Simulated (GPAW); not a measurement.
An input for GPAW 26.7.0 (Cs2AgSbBr6 (Fm-3m)):

```python
import json
import numpy as np
from gpaw.mpi import world
from gpaw.response.g0w0 import G0W0

gw = G0W0('full.gpw',
    filename='gw',
    kpts=[0, 1, 2],
    bands=(44, 48),
    ecut=39,
    nbands=203,
    integrate_gamma='WS',
    ppa=True)
gw.calculate()
res = {mode: {k: v for k, v in r.items() if k != 'sigma_eskwn'}
       for mode, r in gw.all_results.items()}

if world.rank == 0:
    with open('result.json', 'w') as f:
        json.dump(res, f, default=lambda x: x.tolist())
```

```sh
mpirun -n 8 gpaw python run.py
```

The stored states that it reads are on a 2×2×2 mesh. Symmetry: Fm-3m, No. 225, cubic system. The conventional cell has a = 11.379 Å, b = 11.379 Å, c = 11.379 Å, α = 90.00°, β = 90.00°, γ = 90.00°. Nearest to Cs lie 12 Br at 4.02 Å. Ag has 6 Br at 2.86 Å nearest. Nearest to Sb lie 6 Br at 2.83 Å. Br has 1 Sb at 2.83 Å and 1 Ag at 2.86 Å and 4 Cs at 4.02 Å nearest. Farther neighbours and most contacts between anions are not listed.

How long will it take on 8 MPI ranks of AMD EPYC 9R45, shared host, and how much memory?

It took 23 s; on shared hardware allow 11 s to 45 s. Peak host memory was 5.8 GiB.

The screening grows as filled bands × empty bands × pairs of k points, times the square of the screening basis for the matrix.

[Paths, hosts, dates, memory and timing lines, banners, echoed tables and standing remarks are left out of the program output.]

[Logs are printed without paths, hosts, clocks, repeated set-up lines and the standing remarks that a program may print on its own settings, such as how far it seeks lower states.]

[Runs of the session that timed out or met a known fault of the program may be left out.]

[Hosts, paths, dates, database ids (printed as entryN), source tags and the programs' standing remarks are cut or masked in the printed files.]
